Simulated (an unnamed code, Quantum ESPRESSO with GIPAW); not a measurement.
**Shieldings and field gradients in KAsF6**

Wanted: NMR shieldings and quadrupolar couplings for each site of KAsF6.

Method: DFT, PBEsol, plane-wave PAW (pslibrary 1.0.0 recipes), scalar-relativistic, GIPAW; a patched development version of the program, in Quantum ESPRESSO with GIPAW 8.0dev (patched build).

**1. Set-up**

The structure is trigonal, space group R-3m (No. 166). The conventional cell has a = 7.352 Å, b = 7.352 Å, c = 7.235 Å, α = 90.00°, β = 90.00°, γ = 120.00°. Nearest to As lie 6 F at 1.76 Å. Nearest to K lie 12 F at 2.83 to 2.95 Å. Nearest to F lie 1 As at 1.76 Å and 2 K at 2.83 to 2.95 Å. Farther neighbours and most contacts between anions are not listed.

The cell is an entry of the Crystallography Open Database; it need not be the form that is stable at ambient conditions.

This structure had its atoms relaxed beforehand (DFT, PBEsol, plane-wave PAW (pslibrary 1.0.0 recipes), Quantum ESPRESSO with GIPAW), starting from the database entry, since shieldings follow bond lengths closely.

**2. Ground state**

First the ground state. The response equations take the occupied wavefunctions as exact, so conv_thr is set much tighter than for an energy. No empty states are asked for: the response is solved without them. The mesh has a spacing of 0.33 Å⁻¹ at most. The PAW files were made with ld1.x from the pslibrary 1.0.0 recipes, with GIPAW reconstruction switched on (the recipe of F slightly mended, as the packaged one fails to give a sound file).

File scf.in:

```
&control
  calculation = 'scf'
  prefix = 'x'
  outdir = './tmp/'
  pseudo_dir = './'
/
&system
  ibrav = 0
  nat = 8
  ntyp = 3
  ecutwfc = 55
  ecutrho = 330
  nbnd = 33
/
&electrons
  conv_thr = 1.0d-10
  mixing_beta = 0.7
  electron_maxstep = 100
/
ATOMIC_SPECIES
  As 74.922 As.pbesol-dn-kjpaw_psl.1.0.0-gipaw.UPF
  K 39.098 K.pbesol-spn-kjpaw_psl.1.0.0-gipaw.UPF
  F 18.998 F.pbesol-n-kjpaw_psl.1.0.0-gipaw.UPF
CELL_PARAMETERS angstrom
  3.67600000 2.12233959 2.41166667
  -3.67600000 2.12233959 2.41166667
  0.00000000 -4.24467918 2.41166667
ATOMIC_POSITIONS crystal
  As 0.00000000 0.00000000 0.00000000
  K 0.50000000 0.50000000 0.50000000
  F 0.74535705 0.08083364 0.74535705
  F 0.74535705 0.74535705 0.08083364
  F 0.08083364 0.74535705 0.74535705
  F 0.25464295 0.91916636 0.25464295
  F 0.91916636 0.25464295 0.25464295
  F 0.25464295 0.25464295 0.91916636
K_POINTS automatic
  4 4 4 0 0 0
```

Command:

```sh
mpirun -np 4 pw.x -nk 4 -in scf.in > scf.out
```

Log:

```text
using ibrav=0 with symmetry is DISCOURAGED, use correct ibrav instead

     bravais-lattice index     =            0
     lattice parameter (alat)  =       9.2255  a.u.
     unit-cell volume          =     761.8255 (a.u.)^3
     number of atoms/cell      =            8
     number of atomic types    =            3
     number of electrons       =        66.00
     number of Kohn-Sham states=           33
     kinetic-energy cutoff     =      55.0000  Ry
     charge density cutoff     =     330.0000  Ry
     scf convergence threshold =      1.0E-10
     mixing beta               =       0.7000
     number of iterations used =            8  plain     mixing
     Exchange-correlation= SLA-PW-PSX-PSC
                           (   1   4  10   8   0   0   0)
[...]
As               15.00    74.92200     As( 1.00)
     K                 9.00    39.09800     K ( 1.00)
     F                 7.00    18.99800     F ( 1.00)

     12 Sym. Ops., with inversion, found
[...]
number of k points=    13
[...]
Dense  grid:    77175 G-vectors     FFT dimensions: (  54,  54,  54)

     Smooth grid:    41997 G-vectors     FFT dimensions: (  45,  45,  45)

     Check: negative core charge=   -0.000003

     Initial potential from superposition of free atoms

     starting charge      65.9812, renormalised to      66.0000
     Starting wfcs are   41 randomized atomic wfcs

     Self-consistent Calculation

     iteration #  1     ecut=    55.00 Ry     beta= 0.70
     Davidson diagonalization with overlap
     ethr =  1.00E-02,  avg # of iterations =  2.0

     total energy              =    -817.61479563 Ry
     estimated scf accuracy    <       0.98256019 Ry

     iteration #  2     ecut=    55.00 Ry     beta= 0.70
     Davidson diagonalization with overlap
     ethr =  1.49E-03,  avg # of iterations =  3.0

     total energy              =    -817.91699143 Ry
     estimated scf accuracy    <       0.89425173 Ry

     iteration #  3     ecut=    55.00 Ry     beta= 0.70
     Davidson diagonalization with overlap
     ethr =  1.35E-03,  avg # of iterations =  2.4

     total energy              =    -818.07976682 Ry
     estimated scf accuracy    <       0.00613999 Ry

[...]
total energy              =    -818.08469901 Ry
[...]
iteration # 11     ecut=    55.00 Ry     beta= 0.70
     Davidson diagonalization with overlap
     ethr =  4.32E-13,  avg # of iterations =  4.7

     total energy              =    -818.08469901 Ry
     estimated scf accuracy    <          1.5E-10 Ry

     iteration # 12     ecut=    55.00 Ry     beta= 0.70
     Davidson diagonalization with overlap
     ethr =  2.24E-13,  avg # of iterations =  2.9

     End of self-consistent calculation
     [one-electron energies left out]

!    total energy              =    -818.08469901 Ry
     total all-electron energy =     -6917.083732 Ry
     estimated scf accuracy    <          4.6E-12 Ry

     The total energy is the sum of the following terms:
     one-electron contribution =    -425.43575164 Ry
     hartree contribution      =     247.70859977 Ry
     xc contribution           =    -119.85805492 Ry
     ewald contribution        =    -293.41794147 Ry
     one-center paw contrib.   =    -227.08155074 Ry

     convergence has been achieved in  12 iterations
[...]
JOB DONE.
```

It converged in 12 cycles to an estimated accuracy of 5e-12 Ry, on 13 irreducible k-points.

**3. Magnetic response**

The job finds the current that a weak uniform field induces (applied as a long wave, q_gipaw) and the field that this current makes at each nucleus. On atoms with p or d valence electrons much of the paramagnetic part arises close to the nucleus, where the PAW partial waves rebuild the true states. pawproj makes the reconstruction use the PAW data sets' own projectors.

File nmr.in:

```
&inputgipaw
  job = 'nmr'
  prefix = 'x'
  tmp_dir = './tmp/'
  restart_mode = 'from_scratch'
  verbosity = 'low'
  q_gipaw = 0.01
  spline_ps = .true.
  conv_threshold = 1.0d-11
  use_nmr_macroscopic_shape = .false.
  pawproj(1) = .true.
  pawproj(2) = .true.
  pawproj(3) = .true.
/
```

Command:

```sh
mpirun -np 4 gipaw.x -in nmr.in > nmr.out
```

Log:

```text
[banner, memory and clock lines left out]
[a note of our patched build left out]

     Parallelizing q-star over 1 images

     IMPORTANT: XC functional enforced from input :
     Exchange-correlation= PBESOL
                           (   1   4  10   8   0   0   0)
     Any further DFT definition will be discarded
     Please, verify this is what you really want

     Check: negative core charge=   -0.000003
[...]
projs nearly linearly dependent: l=0  n1,n2= 1, 2  s=  0.99583929
[...]
WARNING: some symmetry operations do not permute x, y and z, so the susceptibility and the shape term are
     wrong: all shieldings move alike (in wurtzite BN nosym gave 13 and 6 ppm more at 3 and 6 points an axis).
     Run pw.x with nosym, and raise the mesh until the susceptibility stays

     alpha_pv=     70.4562 eV

     spline_ps is .false., expect some extrapolation errors

     q-space interpolation up to    66.00 Rydberg

     GIPAW job: nmr
     NMR macroscopic correction: no
[...]
Computing the magnetic susceptibility     isolve=0    ethr=  0.1000E-10
     Starting from scratch
     k-point #    1 of    13      pool #  1
[...]
End of magnetic susceptibility calculation

     f-sum rule (1st term):
           -50.6152          0.0000          0.0000
             0.0000        -50.6152         -0.0000
             0.0000         -0.0000        -50.6336

     f-sum rule (2nd term):
            -2.3234         -0.0000          0.0000
             0.0000         -2.3234          0.0000
            -0.0000          0.0000         -2.3047

     f-sum rule (should be   -52.9225):
           -52.9386          0.0000          0.0000
             0.0000        -52.9386         -0.0000
             0.0000         -0.0000        -52.9383

[... susceptibilities left out ...]
     Contributions to the NMR chemical shifts: -------------------------------

     Macroscopic shape contribution in ppm:                    0.00
             0.0000          0.0000          0.0000
             0.0000          0.0000          0.0000
             0.0000          0.0000          0.0000

     Core contribution in ppm:

     Atom  1  As  pos: (  0.000000  0.000000  0.000000)  core sigma:        2539.84
     Atom  2  K   pos: (  0.000000  0.000000  0.740995)  core sigma:        1192.38
     Atom  3  F   pos: (  0.500371 -0.288890  0.776339)  core sigma:         305.83
     Atom  4  F   pos: (  0.000000  0.577779  0.776339)  core sigma:         305.83
     Atom  5  F   pos: ( -0.500371 -0.288890  0.776339)  core sigma:         305.83
     Atom  6  F   pos: ( -0.500371  0.288890  0.705651)  core sigma:         305.83
     Atom  7  F   pos: (  0.500371  0.288890  0.705651)  core sigma:         305.83
     Atom  8  F   pos: (  0.000000 -0.577779  0.705651)  core sigma:         305.83

     Bare contribution in ppm:

     Atom  1  As  pos: (  0.000000  0.000000  0.000000)  bare sigma:          19.83
[...]
Atom  2  K   pos: (  0.000000  0.000000  0.740995)  bare sigma:         126.30
[...]
Atom  3  F   pos: (  0.500371 -0.288890  0.776339)  bare sigma:          61.96
[...]
Atom  4  F   pos: (  0.000000  0.577779  0.776339)  bare sigma:          61.96
[...]
Atom  5  F   pos: ( -0.500371 -0.288890  0.776339)  bare sigma:          61.96
[...]
Atom  6  F   pos: ( -0.500371  0.288890  0.705651)  bare sigma:          61.96
[...]
Atom  7  F   pos: (  0.500371  0.288890  0.705651)  bare sigma:          61.96
[...]
Atom  8  F   pos: (  0.000000 -0.577779  0.705651)  bare sigma:          61.96
[...]
Diamagnetic contribution in ppm:

     Atom  1  As  pos: (  0.000000  0.000000  0.000000)  dia sigma:         310.41
[...]
Atom  2  K   pos: (  0.000000  0.000000  0.740995)  dia sigma:          -3.49
[...]
Atom  3  F   pos: (  0.500371 -0.288890  0.776339)  dia sigma:          42.78
[...]
Atom  4  F   pos: (  0.000000  0.577779  0.776339)  dia sigma:          42.78
[...]
Atom  5  F   pos: ( -0.500371 -0.288890  0.776339)  dia sigma:          42.78
[...]
Atom  6  F   pos: ( -0.500371  0.288890  0.705651)  dia sigma:          42.78
[...]
Atom  7  F   pos: (  0.500371  0.288890  0.705651)  dia sigma:          42.78
[...]
Atom  8  F   pos: (  0.000000 -0.577779  0.705651)  dia sigma:          42.78
[...]
Paramagnetic contribution in ppm:

     Atom  1  As  pos: (  0.000000  0.000000  0.000000)  para sigma:        -625.84
[...]
Atom  2  K   pos: (  0.000000  0.000000  0.740995)  para sigma:        -178.95
[...]
Atom  3  F   pos: (  0.500371 -0.288890  0.776339)  para sigma:          73.50
[...]
Atom  4  F   pos: (  0.000000  0.577779  0.776339)  para sigma:          73.50
[...]
Atom  5  F   pos: ( -0.500371 -0.288890  0.776339)  para sigma:          73.50
[...]
Atom  6  F   pos: ( -0.500371  0.288890  0.705651)  para sigma:          73.50
[...]
Atom  7  F   pos: (  0.500371  0.288890  0.705651)  para sigma:          73.50
[...]
Atom  8  F   pos: (  0.000000 -0.577779  0.705651)  para sigma:          73.50
[...]
Paramagnetic US occ-occ contribution in ppm:

     Atom  1  As  pos: (  0.000000  0.000000  0.000000)  para_oo sigma:         -15.25
[...]
Atom  2  K   pos: (  0.000000  0.000000  0.740995)  para_oo sigma:          -0.82
[...]
Atom  3  F   pos: (  0.500371 -0.288890  0.776339)  para_oo sigma:          -1.02
[...]
Atom  4  F   pos: (  0.000000  0.577779  0.776339)  para_oo sigma:          -1.02
[...]
Atom  5  F   pos: ( -0.500371 -0.288890  0.776339)  para_oo sigma:          -1.02
[...]
Atom  6  F   pos: ( -0.500371  0.288890  0.705651)  para_oo sigma:          -1.02
[...]
Atom  7  F   pos: (  0.500371  0.288890  0.705651)  para_oo sigma:          -1.02
[...]
Atom  8  F   pos: (  0.000000 -0.577779  0.705651)  para_oo sigma:          -1.02
[...]
Paramagnetic US L_R Q_R contribution in ppm:

     Atom  1  As  pos: (  0.000000  0.000000  0.000000)  para_lq sigma:        -978.84
[...]
Atom  2  K   pos: (  0.000000  0.000000  0.740995)  para_lq sigma:         104.55
[...]
Atom  3  F   pos: (  0.500371 -0.288890  0.776339)  para_lq sigma:        -344.63
[...]
Atom  4  F   pos: (  0.000000  0.577779  0.776339)  para_lq sigma:        -344.63
[...]
Atom  5  F   pos: ( -0.500371 -0.288890  0.776339)  para_lq sigma:        -344.63
[...]
Atom  6  F   pos: ( -0.500371  0.288890  0.705651)  para_lq sigma:        -344.63
[...]
Atom  7  F   pos: (  0.500371  0.288890  0.705651)  para_lq sigma:        -344.63
[...]
Atom  8  F   pos: (  0.000000 -0.577779  0.705651)  para_lq sigma:        -344.63
[...]
Total NMR chemical shifts in ppm: ---------------------------------------
     (adopting the Simpson convention for anisotropy and asymmetry)-----------

     Atom  1  As  pos: (  0.000000  0.000000  0.000000)  Total sigma:        1250.16
          1248.6414          0.0000         -0.0000
            -0.0000       1248.6414         -0.0000
            -0.0000         -0.0000       1253.1946

     As      1    anisotropy:      4.55    eta:    0.0000
[...]
Atom  2  K   pos: (  0.000000  0.000000  0.740995)  Total sigma:        1239.96
          1237.6075         -0.0000          0.0000
            -0.0000       1237.6075         -0.0000
            -0.0000         -0.0000       1244.6788

     K       2    anisotropy:      7.07    eta:    0.0000
[...]
Atom  3  F   pos: (  0.500371 -0.288890  0.776339)  Total sigma:         138.42
           189.5266        -91.2098        128.0314
           -91.2098         84.2065        -73.9190
           127.9995        -73.9006        141.5207

     F       3    anisotropy:    314.38    eta:    0.0198
[...]
Atom  4  F   pos: (  0.000000  0.577779  0.776339)  Total sigma:         138.42
[... its tensor is left out ...]
     Atom  5  F   pos: ( -0.500371 -0.288890  0.776339)  Total sigma:         138.42
[... its tensor is left out ...]
     Atom  6  F   pos: ( -0.500371  0.288890  0.705651)  Total sigma:         138.42
[... its tensor is left out ...]
     Atom  7  F   pos: (  0.500371  0.288890  0.705651)  Total sigma:         138.42
[... its tensor is left out ...]
     Atom  8  F   pos: (  0.000000 -0.577779  0.705651)  Total sigma:         138.42
[... its tensor is left out ...]
```

The f-sum rule is met to 0.016 of 52.9 (0.03 %). Converged shieldings require that this miss be small, but a small miss does not prove them. gipaw.x warns that with these symmetry operations the susceptibility and the shape term are unreliable; the other terms are not touched.

From the symmetric part of each tensor, with principal values σ11 ≤ σ22 ≤ σ33: σ_iso is their mean, the span is σ33 − σ11 and the skew 3(σ_iso − σ22)/span. (gipaw.x prints an anisotropy in another convention.)

```tsv
site	atom no.	atoms in cell	σ_iso (ppm)	span (ppm)	skew
As	1	1	1250	5	1.00
K	2	1	1240.0	7.1	1.00
F	3	6	138.4	316.5	0.97
```

The macroscopic shape term is switched off. For a spherical sample the valence susceptibility of this run would add about 8 ppm to every site, a rough estimate, since the susceptibility converges slowly and lacks part of the PAW terms, above all in hexagonal and trigonal cells. Differences within the crystal don't depend on it, but shieldings of different compounds can't be compared to better than a few ppm without it.

An axis of order three or more runs through As and K, so two principal values coincide and the skew is ±1. In this run the largest span is that of F (site symmetry m), with principal values 31.5, 35.7 and 348.0 ppm. On F the most shielded direction lies along its short bond to As: a field along the bond can't mix the bonding orbital with those across it, so the paramagnetic term is smallest there.

**4. Electric field gradients**

39K and 75As have a quadrupole moment, which couples to the field gradient and broadens the lines. The gradient is a property of the ground-state density and needs no response; it is taken from a second code that counts the whole PAW charge. C_Q = eQV_zz/h, with Q = 0.0603 barn for 39K, 0.311 barn for 75As.

This step: DFT, PBEsol, plane-wave PAW, default files (PAW set soft_2), scalar-relativistic, field gradients (unnamed code), on the same atoms.

File input.yaml:

```yaml
crystal:
  lattice:
    - [3.676, 2.1223395895, 2.4116666667]
    - [-3.676, 2.1223395895, 2.4116666667]
    - [0.0, -4.2446791791, 2.4116666667]
  atoms:
    - { symbol: As, position: [0.0, 0.0, 0.0] }
    - { symbol: K, position: [0.5, 0.5, 0.5] }
    - { symbol: F, position: [0.745357052, 0.0808336376, 0.745357052] }
    - { symbol: F, position: [0.745357052, 0.745357052, 0.0808336376] }
    - { symbol: F, position: [0.0808336376, 0.745357052, 0.745357052] }
    - { symbol: F, position: [0.254642948, 0.9191663624, 0.254642948] }
    - { symbol: F, position: [0.9191663624, 0.254642948, 0.254642948] }
    - { symbol: F, position: [0.254642948, 0.254642948, 0.9191663624] }
kpoints:
  mp_grid: { grid: [4, 4, 4] }
scf:
  occupations: { method: fixed }
hamiltonian:
  xc: pbesol
  pseudopotentials: { kind: paw, frozen_core: stored }
output:
  forces: false
  stress: false
  efg: { quadrupole_moments_barn: { As: 0.311, K: 0.0603 } }
  write_density: true
  write_potential: true
  elf: true
  volumetric_format: npy
```

Command:

```sh
dft run input.yaml --threads 4 --pin off --max-ram 8192MiB --backend cpu --events-out ev --progress --plain --runs-dir out
```

Log:

```text
[... set-up, SCF cycles and energies left out ...]
--- PAW observables at the nuclei: V_zz in 10²¹ V/m², potentials from the cell's mean, atoms counted from 1 ---
  atom   1  As V_zz =    -0.432201   η = 0.0000   by run symmetry: allowed   C_q = -3.2501 MHz
  atom   2  K  V_zz =    +0.577582   η = 0.0000   by run symmetry: allowed   C_q = +0.8421 MHz
  atom   3  F  V_zz =   +20.156959   η = 0.0948   by run symmetry: allowed
  atom   4  F  V_zz =   +20.156959   η = 0.0948   by run symmetry: allowed
  atom   5  F  V_zz =   +20.156959   η = 0.0948   by run symmetry: allowed
  atom   6  F  V_zz =   +20.156959   η = 0.0948   by run symmetry: allowed
  atom   7  F  V_zz =   +20.156959   η = 0.0948   by run symmetry: allowed
  atom   8  F  V_zz =   +20.156959   η = 0.0948   by run symmetry: allowed
--- Band table (eV; the first three rows and the last of 13) ---
  k-point 0: bands = ["-34.2956", "-34.2956", "-34.1530", "-34.1498", "-34.1498", "-24.3565", "-21.5572", "-19.9762", "-19.9428", "-19.9428", "-19.1558", "-19.1558", "-7.9291", "-7.9195", "-7.9195", "-7.8797", "-3.7104", "-3.7104", "-3.6760", "-1.9075", "-1.9075", "-1.5275", "-1.1923", "-1.1923", "-0.6295", "-0.4554", "-0.4554", "-0.2364", "0.1327", "0.1327", "0.2883", "0.2883", "0.8704", "5.9096", "10.7294", "12.3763", "12.3763", "12.8320", "12.8320", "12.8494", "13.7323"]
  k-point 1: bands = ["-34.2956", "-34.2956", "-34.1530", "-34.1498", "-34.1497", "-24.3530", "-21.5365", "-20.0131", "-19.9532", "-19.9264", "-19.1739", "-19.1450", "-8.1414", "-7.9416", "-7.9147", "-7.5500", "-3.8231", "-3.7924", "-3.7376", "-1.8643", "-1.7083", "-1.5201", "-1.2294", "-1.1237", "-0.5294", "-0.4523", "-0.3864", "-0.3807", "-0.1220", "0.1298", "0.3325", "0.3925", "0.7740", "6.2899", "10.7305", "11.8294", "12.1255", "12.4726", "13.1335", "13.3040", "13.8766"]
  k-point 2: bands = ["-34.2957", "-34.2956", "-34.1530", "-34.1498", "-34.1497", "-24.3495", "-21.5146", "-20.0604", "-19.9528", "-19.9091", "-19.1929", "-19.1356", "-8.2189", "-7.9547", "-7.9098", "-7.3568", "-3.9576", "-3.8634", "-3.7767", "-1.9069", "-1.5580", "-1.3388", "-1.1230", "-1.0566", "-0.7970", "-0.5616", "-0.3519", "-0.2857", "-0.2199", "0.1380", "0.3556", "0.4642", "0.6515", "6.6881", "10.5943", "11.5194", "12.0536", "12.5205", "13.1697", "13.4749", "13.7268"]
  k-point 12: bands = ["-34.2957", "-34.2957", "-34.1530", "-34.1497", "-34.1497", "-24.3421", "-21.4239", "-20.0671", "-19.9198", "-19.9198", "-19.2569", "-19.2569", "-8.0217", "-7.9026", "-7.9026", "-7.5815", "-4.0270", "-3.5888", "-3.5888", "-1.7684", "-1.5285", "-1.5285", "-1.0651", "-1.0651", "-0.8665", "-0.8665", "-0.5265", "-0.1586", "-0.1586", "0.2091", "0.3228", "0.5007", "0.5007", "6.7676", "11.5774", "12.1088", "12.1088", "13.2313", "13.2313", "13.4725", "13.9443"]

[the lines on potentials at the nuclei are left out]
```

Elapsed: 1.7 s, on 4 threads; peak memory 0.43 GiB.

Among nuclei of half-integer spin the second-order effect is largest for 75As on As (spin 3/2, C_Q -3.25 MHz): at 9.4 T it moves the centre of gravity of the MAS line by -56 ppm from δ_iso, and by a quarter of that at twice the field, by δ_Q = −(3/40)(C_Q/ν0)²(1 + η²/3)[I(I+1) − 3/4]/[I²(2I−1)²] × 10⁶ ppm with ν0 = 68.8 MHz.

[end of part 1 of 2]

[Banner, clock, file and message-heading lines were taken out of the pw.x and gipaw.x logs.]

[Logs are printed without paths, hosts, clocks, repeated set-up lines and the standing remarks that a program may print on its own settings, such as how far it seeks lower states.]

[Hosts, paths, dates, database ids (printed as entryN), source tags and the programs' standing remarks are cut or masked in the printed files.]

[Where no reference line passes its bar on scatter, no shift is given, so a measured shift of this compound may stand uncompared.]
